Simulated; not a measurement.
**C_i (10-fold void) (+1) in a 128-atom cell of C (Fd-3m)**

How does the lattice of C (Fd-3m) respond to C_i (10-fold void) at charge +1, and which states lie at the filling edge? The model is a cell of 128 host atoms with 1 C put in.

Program: an electronic-structure code. Level of theory: plane-wave PAW DFT, PBEsol; relaxation and single points of a defect supercell at fixed charge in a uniform background. Results are calculated unless marked as measured.

## 1. Starting point

The cell holds 129 atoms: 129 C. Its edges and angles: a = 10.052 Å, b = 10.052 Å, c = 10.052 Å, α = 60.0°, β = 60.0°, γ = 60.0°. It derives from C (space group Fd-3m). Nearest the centre at fractional (0.188, 0.688, 0.688): C129 at 0.00 Å, C63 at 1.54 Å, C31 at 1.54 Å, C61 at 1.54 Å, C55 at 1.54 Å, C56 at 1.78 Å, C62 at 1.78 Å, C32 at 1.78 Å. The cell carries charge +1.

The host's dielectric constants go in as inputs: 5.87 for the electrons alone, 5.87 with the ions, from a response run on this crystal (DFPT, PBEsol) at that run's own cell.

The cell's shortest repeat is 10.1 Å.

The run is spin-polarised, with the moment locked to 1 μB.

## 2. Relaxation, PBEsol

Random displacements of about 0.05 Å break the site symmetry at the start, so that the relaxation can reach a distorted minimum if there is one. Forces are taken at one point at (¼, ¼, ¼). The cell holds 1 electron fewer than the neutral one, with a uniform background that keeps it neutral on the whole. The electron count is odd, so at least one spin is unpaired; this run locks the moment at 1 μB.

qp1_M1.relax/input.yaml

```yaml
crystal:
  lattice:
    - [0.0, 7.107606, 7.107606]
    - [7.107606, 0.0, 7.107606]
    - [7.107606, 7.107606, 0.0]
  atoms:
    - { symbol: C, position: [0.0, 0.0, 0.0] }
    - { symbol: C, position: [0.0625, 0.0625, 0.0625] }
[... 2 atom lines left out ...]
    - { symbol: C, position: [0.0, 0.0, 0.5] }
    - { symbol: C, position: [0.0625, 0.0625, 0.5625] }
    - { symbol: C, position: [0.0, 0.0, 0.75] }
[... 9 atom lines left out ...]
    - { symbol: C, position: [0.0, 0.5, 0.0] }
    - { symbol: C, position: [0.0625, 0.5625, 0.0625] }
[... 3 atom lines left out ...]
    - { symbol: C, position: [0.0625, 0.5625, 0.5625] }
    - { symbol: C, position: [0.0, 0.5, 0.75] }
    - { symbol: C, position: [0.0625, 0.5625, 0.8125] }
    - { symbol: C, position: [0.0, 0.75, 0.0] }
[... 3 atom lines left out ...]
    - { symbol: C, position: [0.0, 0.75, 0.5] }
    - { symbol: C, position: [0.0625, 0.8125, 0.5625] }
    - { symbol: C, position: [0.0, 0.75, 0.75] }
    - { symbol: C, position: [0.0625, 0.8125, 0.8125] }
[... 2 atom lines left out ...]
    - { symbol: C, position: [0.25, 0.0, 0.25] }
[... 1 atom line left out ...]
    - { symbol: C, position: [0.25, 0.0, 0.5] }
[... 1 atom line left out ...]
    - { symbol: C, position: [0.25, 0.0, 0.75] }
[... 1 atom line left out ...]
    - { symbol: C, position: [0.25, 0.25, 0.0] }
[... 5 atom lines left out ...]
    - { symbol: C, position: [0.25, 0.25, 0.75] }
    - { symbol: C, position: [0.3125, 0.3125, 0.8125] }
    - { symbol: C, position: [0.25, 0.5, 0.0] }
    - { symbol: C, position: [0.3125, 0.5625, 0.0625] }
[... 2 atom lines left out ...]
    - { symbol: C, position: [0.25, 0.5, 0.5] }
    - { symbol: C, position: [0.3125, 0.5625, 0.5625] }
    - { symbol: C, position: [0.25, 0.5, 0.75] }
    - { symbol: C, position: [0.3125, 0.5625, 0.8125] }
    - { symbol: C, position: [0.25, 0.75, 0.0] }
[... 1 atom line left out ...]
    - { symbol: C, position: [0.25, 0.75, 0.25] }
    - { symbol: C, position: [0.3125, 0.8125, 0.3125] }
    - { symbol: C, position: [0.25, 0.75, 0.5] }
    - { symbol: C, position: [0.3125, 0.8125, 0.5625] }
    - { symbol: C, position: [0.25, 0.75, 0.75] }
    - { symbol: C, position: [0.3125, 0.8125, 0.8125] }
[... 14 atom lines left out ...]
    - { symbol: C, position: [0.5, 0.25, 0.75] }
[... 5 atom lines left out ...]
    - { symbol: C, position: [0.5, 0.5, 0.5] }
    - { symbol: C, position: [0.5625, 0.5625, 0.5625] }
    - { symbol: C, position: [0.5, 0.5, 0.75] }
[... 3 atom lines left out ...]
    - { symbol: C, position: [0.5, 0.75, 0.25] }
[... 1 atom line left out ...]
    - { symbol: C, position: [0.5, 0.75, 0.5] }
[... 1 atom line left out ...]
    - { symbol: C, position: [0.5, 0.75, 0.75] }
[... 7 atom lines left out ...]
    - { symbol: C, position: [0.75, 0.0, 0.75] }
[... 10 atom lines left out ...]
    - { symbol: C, position: [0.8125, 0.5625, 0.0625] }
[... 6 atom lines left out ...]
    - { symbol: C, position: [0.75, 0.75, 0.0] }
[... 5 atom lines left out ...]
    - { symbol: C, position: [0.75, 0.75, 0.75] }
    - { symbol: C, position: [0.8125, 0.8125, 0.8125] }
    - { symbol: C, position: [0.1875, 0.6875, 0.6875] }
  host:
    repeats: [4, 4, 4]
    atoms:
      - { symbol: C, position: [0.0, 0.0, 0.0] }
      - { symbol: C, position: [0.25, 0.25, 0.25] }
total_charge: 1
basis:
  ecutwfc: 420
  xc_grid: 2
hamiltonian:
  xc: pbesol
kpoints:
  mp_grid: { grid: [1, 1, 1], shift: [0.25, 0.25, 0.25] }
magnetization:
  spin_polarized: true
  initial_magnetization: 1
  spin_locking: { lock_magnetization: hard }
scf:
  occupations: { method: fixed }
  max_iter: 80
output:
  forces: true
  charged_corrections:
    epsilon: 5.87
    static_epsilon: 5.87
    defect_position: [0.1875, 0.6875, 0.6875]
relax:
  f_tol: 0.02
  max_steps: 80
  random_displacement: { amplitude: 0.05, seed: 6622 }
checkpoint:
  write: "../qp1_M1.relax.run"
  compress: false
  write_wavefunctions: true
  write_every: 100000
```

Run with:

```bash
> dft run input.yaml --threads 8 --pin off --max-ram 22609MiB --backend cpu --events-out ev --progress --plain --runs-dir out
```

Numbers of over 12 decimals in the logs are rounded to 6 here.

The program printed:

```text
[... repeated set-up lines and file paths are left out, and long positions are rounded to six places ...]
Engine: dft, aarch64-unknown-linux-gnu
Pseudopotentials: kind: paw
Pseudopotential: C, paw, valence charge 4, recommended cutoff 420 eV (normal), C.paw
Functional definition: PBEsol
  exchange = pbesol_x
  correlation = pbesol_c
Crystal: 129 atoms, lattice volume = 718.125 Å³
Basis set: ecut = 420 eV, 14163 PW (Γ), exchange–correlation on 144×144×144 points (8 copies of the dense FFT grid, shifted against one another)
Bands: 387, of which v1, the nominal top of the filled ones, is band 258 counted from 1 (257 counted from 0)
Symmetry: 1 space group operations
k-points: 1
Non-local potential: C, projectors of the file, l = 0: 2, l = 1: 2, l = 2: 1
PAW form: soft (Blöchl's): semilocal exchange-correlation on the pseudo side does not see the compensation charge
PAW frozen core: C, regenerated for the run's functional, and the local potential with it (the file was generated under x = pbe(κ = 0.804, μ = 0.219515), c = pbe(β = 0.066725))
PAW one-centre angular grid: C, 110 points (default); XC on 64 Gauss nodes
Initial density: superposition of atomic densities (chi_scale 0.1, normalization cell)
Starting moments: Σ|m| = 1 μB on 129 of 129 sites
Initial wavefunctions: pseudopotential atomic-orbital guess
Functional: x = pbesol(κ = 0.804, μ = 0.123457), c = pbesol(β = 0.046)
SCF iter   1: F=—  HF=-31837.084545 eV  |F-HF|=—  |Δ(HF+E_count)|=         —  Δρ=7.15e-2 (↑7.15e-2 ↓7.12e-2)  dr2=1.03e2  dr2_m=1.34e-1  M=1.000 μB ∫|m|=1.002 μB  β_m=0.30  ethr=3.10e-3  ⟨swp⟩=5.0  Hψ=2616  notcnv=0  defer=254
preconditioner: auto → Resta (q_TF=auto, 2.581 Å⁻¹)  ε∞=4.3  [insulator: Δε(μ)=0.081 eV  Ē_g=17.223 eV  n_scr=180 (ndim 8)  ℏωp=31.4 eV  f_vac=0.000  ε∞_Penn≈4.3]
spin=Collinear: Resta preconditioning applied to the charge; magnetization (m = ρ↑ − ρ↓) channel mixes plain (no charge-response kernel on spin).
SCF iter   2: F=—  HF=-31821.064854 eV  |F-HF|=—  |Δ(HF+E_count)|=    1.60e1  Δρ=5.19e-2 (↑5.19e-2 ↓5.16e-2)  dr2=5.52e1  dr2_m=7.96e-2  M=1.000 μB ∫|m|=1.010 μB  β_m=0.65  ethr=3.10e-3  ⟨swp⟩=3.0  Hψ=1310  notcnv=0  defer=254
SCF iter   3: F=—  HF=-31801.532745 eV  |F-HF|=—  |Δ(HF+E_count)|=    1.95e1  Δρ=4.80e-3 (↑4.80e-3 ↓3.92e-3)  dr2=2.85e-1  dr2_m=1.12e-2  M=1.000 μB ∫|m|=1.075 μB  β_m=0.72  ethr=3.10e-3  ⟨swp⟩=2.0  Hψ=1060  notcnv=0  defer=255
SCF iter   4: F=—  HF=-31801.678227 eV  |F-HF|=—  |Δ(HF+E_count)|=   1.45e-1  Δρ=2.34e-3 (↑2.34e-3 ↓1.77e-3)  dr2=8.19e-2  dr2_m=3.29e-3  M=1.000 μB ∫|m|=1.086 μB  β_m=0.77  ethr=5.54e-5  ⟨swp⟩=3.5  Hψ=1360  notcnv=0  defer=255
SCF iter   5: F=—  HF=-31801.706241 eV  |F-HF|=—  |Δ(HF+E_count)|=   2.80e-2  Δρ=1.84e-3 (↑1.84e-3 ↓4.94e-4)  dr2=2.72e-2  dr2_m=5.13e-3  M=1.000 μB ∫|m|=1.085 μB  β_m=0.72  ethr=1.59e-5  ⟨swp⟩=3.0  Hψ=951  notcnv=0  defer=255
SCF iter   6: F=—  HF=-31801.706719 eV  |F-HF|=—  |Δ(HF+E_count)|=   4.78e-4  Δρ=2.19e-4 (↑2.19e-4 ↓2.00e-4)  dr2=1.22e-3  dr2_m=7.87e-5  M=1.000 μB ∫|m|=1.086 μB  β_m=0.71  ethr=5.28e-6  ⟨swp⟩=3.0  Hψ=1053  notcnv=0  defer=255
SCF iter   7: F=—  HF=-31801.706193 eV  |F-HF|=—  |Δ(HF+E_count)|=   5.26e-4  Δρ=6.92e-4 (↑6.92e-4 ↓5.85e-5)  dr2=2.23e-3  dr2_m=8.57e-4  M=1.000 μB ∫|m|=1.086 μB  β_m=0.71  ethr=2.36e-7  ⟨swp⟩=2.0  Hψ=1293  notcnv=0  defer=252
SCF iter   8: F=—  HF=-31801.706385 eV  |F-HF|=—  |Δ(HF+E_count)|=   1.92e-4  Δρ=4.41e-4 (↑4.41e-4 ↓4.32e-5)  dr2=8.17e-4  dr2_m=3.55e-4  M=1.000 μB ∫|m|=1.085 μB  β_m=0.86  ethr=2.36e-7  ⟨swp⟩=2.5  Hψ=1049  notcnv=0  defer=253
SCF iter   9: F=—  HF=-31801.706577 eV  |F-HF|=—  |Δ(HF+E_count)|=   1.92e-4  Δρ=2.03e-4 (↑2.03e-4 ↓2.65e-5)  dr2=2.33e-4  dr2_m=6.98e-5  M=1.000 μB ∫|m|=1.084 μB  β_m=0.93  ethr=1.59e-7  ⟨swp⟩=3.0  Hψ=1051  notcnv=0  defer=255
SCF iter  10: F=—  HF=-31801.706599 eV  |F-HF|=—  |Δ(HF+E_count)|=   2.19e-5  Δρ=4.93e-5 (↑4.93e-5 ↓1.25e-5)  dr2=1.49e-5  dr2_m=4.17e-6  M=1.000 μB ∫|m|=1.083 μB  β_m=0.91  ethr=4.52e-8  ⟨swp⟩=2.5  Hψ=1048  notcnv=0  defer=255
SCF iter  11: F=—  HF=-31801.706600 eV  |F-HF|=—  |Δ(HF+E_count)|=   1.11e-6  Δρ=1.05e-5 (↑1.05e-5 ↓3.98e-6)  dr2=8.58e-7  dr2_m=2.06e-7  M=1.000 μB ∫|m|=1.082 μB  β_m=0.89  ethr=1.94e-9  ⟨swp⟩=4.0  Hψ=1921  notcnv=0
SCF iter  12: F=-31801.706600 eV  HF=-31801.706600 eV  |F-HF|=4.39e-8  |Δ(HF+E_count)|=   1.36e-8  Δρ=4.50e-6 (↑4.50e-6 ↓1.15e-6)  dr2=1.03e-7  dr2_m=4.11e-8  M=1.000 μB ∫|m|=1.082 μB  ethr=1.67e-10  ⟨swp⟩=3.0  Hψ=1300  notcnv=0
SCF 1 converged in 12 iterations: F = -31801.706600 eV  dr2 = 1.03e-7
  greatest PAW one-centre occupation: 0.833 electrons in one spin orbital (limit 2), on the C atom at site 128 (counted from 0), in its partial waves of l = 0
relax step   1: F+E_penalty+E_count = -31801.70660013 eV  Δ(F+E_penalty+E_count) = +0.000e0 eV  max|allowed force component| = 7.641e0 eV/Å  Δτ_max = 0.0000 Å  (12 SCF iters, dr2 threshold 1.00e-5 eV, accepted)
[... the SCF cycles and remarks between the steps are left out from here to the last step ...]
relax step   2: F+E_penalty+E_count = -31809.39051931 eV  Δ(F+E_penalty+E_count) = -7.684e0 eV  max|allowed force component| = 4.336e0 eV/Å  Δτ_max = 0.0962 Å  (6 SCF iters, dr2 threshold 1.00e-4 eV, accepted)
relax step   3: F+E_penalty+E_count = -31812.04001647 eV  Δ(F+E_penalty+E_count) = -2.649e0 eV  max|allowed force component| = 3.133e0 eV/Å  Δτ_max = 0.2000 Å  (7 SCF iters, dr2 threshold 1.00e-4 eV, accepted)
relax step   4: F+E_penalty+E_count = -31813.15223127 eV  Δ(F+E_penalty+E_count) = -1.112e0 eV  max|allowed force component| = 5.826e0 eV/Å  Δτ_max = 0.2000 Å  (8 SCF iters, dr2 threshold 1.00e-4 eV, accepted)
relax step   5: F+E_penalty+E_count = -31814.94644675 eV  Δ(F+E_penalty+E_count) = -1.794e0 eV  max|allowed force component| = 8.593e0 eV/Å  Δτ_max = 0.1955 Å  (8 SCF iters, dr2 threshold 1.00e-4 eV, accepted)
relax step   6: F+E_penalty+E_count = -31816.55554487 eV  Δ(F+E_penalty+E_count) = -1.609e0 eV  max|allowed force component| = 5.648e0 eV/Å  Δτ_max = 0.1943 Å  (6 SCF iters, dr2 threshold 1.00e-4 eV, accepted)
relax step   7: F+E_penalty+E_count = -31818.38727746 eV  Δ(F+E_penalty+E_count) = -1.832e0 eV  max|allowed force component| = 4.236e0 eV/Å  Δτ_max = 0.1943 Å  (7 SCF iters, dr2 threshold 1.00e-4 eV, accepted)
relax step   8: F+E_penalty+E_count = -31819.15215935 eV  Δ(F+E_penalty+E_count) = -7.649e-1 eV  max|allowed force component| = 8.183e-1 eV/Å  Δτ_max = 0.1602 Å  (8 SCF iters, dr2 threshold 1.00e-4 eV, accepted)
relax step   9: F+E_penalty+E_count = -31819.18467061 eV  Δ(F+E_penalty+E_count) = -3.251e-2 eV  max|allowed force component| = 7.487e-1 eV/Å  Δτ_max = 0.0471 Å  (6 SCF iters, dr2 threshold 4.19e-5 eV, accepted)
relax step  10: F+E_penalty+E_count = -31819.17329100 eV  Δ(F+E_penalty+E_count) = +1.138e-2 eV  max|allowed force component| = 8.568e-1 eV/Å  Δτ_max = 0.0493 Å  (7 SCF iters, dr2 threshold 3.50e-5 eV, rejected (line search))
relax step  11: F+E_penalty+E_count = -31819.20807440 eV  Δ(F+E_penalty+E_count) = -2.340e-2 eV  max|allowed force component| = 7.181e-2 eV/Å  Δτ_max = 0.0236 Å  (9 SCF iters, accepted)
relax step  12: F+E_penalty+E_count = -31819.20819349 eV  Δ(F+E_penalty+E_count) = -1.191e-4 eV  max|allowed force component| = 4.392e-2 eV/Å  Δτ_max = 0.0014 Å  (7 SCF iters, accepted)
SCF iter   1: F=—  HF=-31819.209057 eV  |F-HF|=—  |Δ(HF+E_count)|=         —  Δρ=4.11e-5 (↑4.11e-5 ↓3.65e-5)  dr2=3.29e-5  dr2_m=6.39e-7  M=1.000 μB ∫|m|=1.096 μB  β_m=0.30  ethr=6.10e-8  ⟨swp⟩=4.5  Hψ=1428  notcnv=0  defer=242
SCF iter   2: F=—  HF=-31819.208257 eV  |F-HF|=—  |Δ(HF+E_count)|=   8.00e-4  Δρ=2.50e-5 (↑2.50e-5 ↓2.42e-5)  dr2=9.64e-6  dr2_m=2.03e-7  M=1.000 μB ∫|m|=1.096 μB  β_m=0.44  ethr=6.39e-9  ⟨swp⟩=1.5  Hψ=791  notcnv=0  defer=242
SCF iter   3: F=—  HF=-31819.208255 eV  |F-HF|=—  |Δ(HF+E_count)|=   2.25e-6  Δρ=1.08e-5 (↑1.08e-5 ↓1.04e-5)  dr2=1.77e-6  dr2_m=3.57e-8  M=1.000 μB ∫|m|=1.096 μB  β_m=0.48  ethr=1.87e-9  ⟨swp⟩=2.0  Hψ=968  notcnv=0  defer=242
SCF iter   4: F=—  HF=-31819.208254 eV  |F-HF|=—  |Δ(HF+E_count)|=   3.64e-7  Δρ=3.46e-6 (↑3.46e-6 ↓2.40e-6)  dr2=1.89e-7  dr2_m=1.78e-8  M=1.000 μB ∫|m|=1.096 μB  β_m=0.64  ethr=3.44e-10  ⟨swp⟩=2.0  Hψ=1045  notcnv=0  defer=242
iter 5 did not close the SCF: its close was put off for a magnetic moment that had not settled (scf_convergence_deferred on its scf_iter line)
SCF iter   5: F=-31819.208254 eV  HF=-31819.208254 eV  |F-HF|=5.77e-9  |Δ(HF+E_count)|=   2.15e-8  Δρ=9.85e-7 (↑9.85e-7 ↓5.13e-7)  dr2=1.18e-8  dr2_m=1.81e-9  M=1.000 μB ∫|m|=1.096 μB  β_m=0.74  ethr=1.94e-11  ⟨swp⟩=3.0  Hψ=1693  notcnv=0
SCF iter   6: F=-31819.208254 eV  HF=-31819.208254 eV  |F-HF|=1.02e-10  |Δ(HF+E_count)|=  4.22e-10  Δρ=2.39e-7 (↑2.39e-7 ↓1.34e-7)  dr2=4.59e-10  dr2_m=1.38e-10  M=1.000 μB ∫|m|=1.096 μB  ethr=2.30e-12  ⟨swp⟩=1.0  Hψ=1727  notcnv=0
SCF 13 converged in 6 iterations: F = -31819.208254 eV  dr2 = 4.59e-10
relax step  13: F+E_penalty+E_count = -31819.20825429 eV  Δ(F+E_penalty+E_count) = -6.080e-5 eV  max|allowed force component| = 1.627e-2 eV/Å  Δτ_max = 0.0005 Å  (6 SCF iters, accepted)
NSCF: frozen V_eff on 1 k-points
the band table was solved once a step of the walk had ended and its energy, with any forces and stress, was formed, with the checks that follow a solve (3613 applications of the Hamiltonian). They found nothing against the state; [...]
SCF converged after 6 iterations
Stability checked in part: among states of this total moment the steps that led to this state did not find it unstable. No probe was made; neither looks for a lower state of another moment (fixed_total_moment; see scf.lower_state_search)
Magnetization: 1.0000 μB (258.0000 up, 257.0000 down)
Absolute magnetization: 1.0983 μB (∫|ρ↑−ρ↓|, with the PAW one-centre terms)
Spin contamination: 0.0086 ħ² per cell (⟨S²⟩ above its minimum at these occupations)
Per-site moments (μB) at R_I (Å): [(4.819653859520756e-5, 0.633518), (-0.000260621, 0.626217), (0.000229525, 0.632047), [... 126 left out ...]
Free energy (F): -31819.208254 eV
Harris-Foulkes:  -31819.208254 eV  (|F-HF|=1.02e-10)
Internal energy: -31819.208254 eV  (E = F + TS)
E sigma→0 (E₀):  -31819.208254 eV
Fermi energy:    14.018233 (↑ 14.018233, ↓ 13.414503) eV
--- Per-component energies (eV) ---
  E_band       = 2322.146622
  E_kinetic    = 11947.722295
  E_local      = -7833.393867  (includes V_loc(G=0)·N_el)
  E_nonlocal   = 3456.822438
  E_hartree    = 1708.472143
  E_xc         = -6247.743239
  E_vxc        = -7780.099338  (∫ρ·V_xc dr)
  E_paw        = -12306.749207  (= ΣΔE_a)
  E_vpaw       = -885.850330  (= ΣTr[D̂ρ^β])
  E_aug_tail   = 0.001123  (compensation charges beyond the density's cutoff)
  E_ewald      = -22547.061906
  E_core_change = 2.721965  (= ΣΔE_core)
  E_smearing   = -0.000000  (= −TS)
  E_closure    = -0.000000  (closes the sum)
  E_deformation_potential = 21.972490  (in the stress; not in F)
  Σ components = -31819.208254   (vs F -31819.208254, Δ=0.00e0)
--- Forces (eV/Å), atoms counted from 1 ---
  atom   1  C     -0.00032215     0.00044780     0.00006283
  atom   2  C     -0.00031254     0.00038208    -0.00023080
  [... 21 atoms left out ...]
  atom  24  C     -0.01627176     0.00675072    -0.00272546
  [... 5 atoms left out ...]
  atom  30  C     -0.00061842     0.00101386     0.00035614
  atom  31  C     -0.00054489     0.00165901     0.00530757
  atom  32  C     -0.00160329    -0.00190411     0.00018431
  [... 22 atoms left out ...]
  atom  55  C      0.00104143    -0.00138149     0.00009358
  atom  56  C     -0.00112123    -0.00065047    -0.00028654
  [... 4 atoms left out ...]
  atom  61  C      0.00052474    -0.00002678    -0.00064731
  atom  62  C      0.00015336     0.00027645    -0.00056746
  atom  63  C     -0.00080901    -0.00043504    -0.00061065
  [... 65 atoms left out ...]
  atom 129  C      0.01449013    -0.00538743    -0.00103563
  max |Σ_I F_I| component: 1.34e-5 eV/Å
--- Charged-cell corrections in eV (Makov–Payne, q = +1.000 e, ε = 5.870) ---
  F (periodic)     = -31819.208254  (uncorrected; the corrections below are reported, never added to it)
  E_corr1          = +0.395600  (monopole, q²α_M/2εL)
  F Makov-Payne    = -31818.812654  (F + E_corr1; no measured alignment; for a localised charge, not one spread in a band: unchecked)
  no potential alignment in this run, which stands beside a crystal: run the host's input off dft write-host-input, and read the two finished runs by dft place-levels (neither reads a slab, a wire or a sheet, whose cell leaves a vacuum)
--- Band table (eV) ---
  k-point 0 ↑: bands = ["-8.2505", "-7.4027", "-6.9203", "-6.6868", [... 379 left out ...] "24.5245", "24.5505", "24.5721", "24.5973"]
  k-point 0 ↓: bands = ["-8.1702", "-7.3267", "-6.8627", "-6.6649", [... 379 left out ...] "24.5351", "24.5601", "24.5879", "24.6042"]
--- Relaxed structure (13 steps of the walk, 12 accepted, 0 SCFs on fresh bases) ---
  F+E_penalty+E_count = -31819.20825429 eV   max|allowed force component| = 1.627e-2 eV/Å
  atoms:
    - { symbol: C, position: [0.000713, -0.001119, -0.000432] }
    - { symbol: C, position: [0.062843, 0.059821, 0.063649] }
    [... 21 atoms left out ...]
    - { symbol: C, position: [0.018034, 0.518408, 0.857663] }
    [... 5 atoms left out ...]
    - { symbol: C, position: [0.066671, 0.824169, 0.549687] }
    - { symbol: C, position: [0.007394, 0.771867, 0.730677] }
    - { symbol: C, position: [0.067169, 0.820507, 0.808618] }
    [... 22 atoms left out ...]
    - { symbol: C, position: [0.272534, 0.507231, 0.739152] }
    - { symbol: C, position: [0.324169, 0.566364, 0.810025] }
    [... 4 atoms left out ...]
    - { symbol: C, position: [0.254928, 0.755162, 0.493145] }
    - { symbol: C, position: [0.316130, 0.815885, 0.559273] }
    - { symbol: C, position: [0.255499, 0.754565, 0.747075] }
    [... 65 atoms left out ...]
    - { symbol: C, position: [0.108984, 0.608576, 0.766360] }
```

Run time: 4.3 min. Hardware: 8 threads of Arm Neoverse V2, shared host; peak memory 3.4 GiB.

Step by step:

| step | energy less that of the first step (eV) | largest force component (eV/Å) |
| --- | --- | --- |
| 1 | 0.0000 | 7.6412 |
| 2 | -7.6839 | 4.3356 |
| 3 | -10.3334 | 3.1333 |
| 4 | -11.4456 | 5.8256 |
| 5 | -13.2398 | 8.5929 |
| 6 | -14.8489 | 5.6476 |
| 7 | -16.6807 | 4.2355 |
| 8 | -17.4456 | 0.8183 |
| 9 | -17.4781 | 0.7487 |
| 10 | -17.4667 | 0.8568 |
| 11 | -17.5015 | 0.0718 |
| 12 | -17.5016 | 0.0439 |
| 13 | -17.5017 | 0.0163 |

Relaxation step 10 was tried and not accepted.

The atoms that moved most (Å, from the sites as typed, ahead of the random displacement, the mean shift of all atoms taken out):

| atom | dx | dy | dz | length |
| --- | --- | --- | --- | --- |
| C129 | -0.001 | 0.000 | -1.118 | 1.118 |
| C24 | 0.007 | 0.003 | -0.629 | 0.629 |
| C55 | -0.026 | 0.081 | 0.212 | 0.229 |
| C31 | 0.017 | -0.087 | 0.209 | 0.227 |
| C17 | 0.027 | 0.084 | -0.187 | 0.207 |
| C23 | -0.019 | -0.086 | -0.177 | 0.198 |
| C30 | -0.009 | -0.064 | 0.113 | 0.130 |
| C56 | 0.009 | 0.063 | 0.111 | 0.128 |

The largest force component ends at 0.0163 eV/Å, within the tolerance of 0.02 eV/Å. The energy fell by 17.50 eV, counted from the randomly displaced start.

Neighbours of C129 at the end:

| atom | distance (Å) |
| --- | --- |
| C24 | 1.287 |
| C31 | 1.402 |
| C55 | 1.403 |
| C32 | 2.174 |
| C54 | 2.176 |
| C23 | 2.178 |
| C17 | 2.189 |
| C56 | 2.213 |
| C30 | 2.215 |

Among the bonds that opened: C24–C31 1.54 to 2.18 Å; C24–C55 1.54 to 2.19 Å.

Among the atoms that came to bonding distance: C24–C129 1.29 Å (from 1.78).

[end of part 1 of 2]

[Logs are printed without paths, hosts, clocks, repeated set-up lines and the standing remarks that a program may print on its own settings, such as how far it seeks lower states.]

[Hosts, paths, dates, database ids (printed as entryN), source tags and the programs' standing remarks are cut or masked in the printed files.]

[A defect's name tells the site on which it was built; relaxed atoms can leave that site.]

[For some hosts the program warned that the k-mesh of the response run may be too coarse for force constants and the static dielectric constant; such warnings are not shown here.]
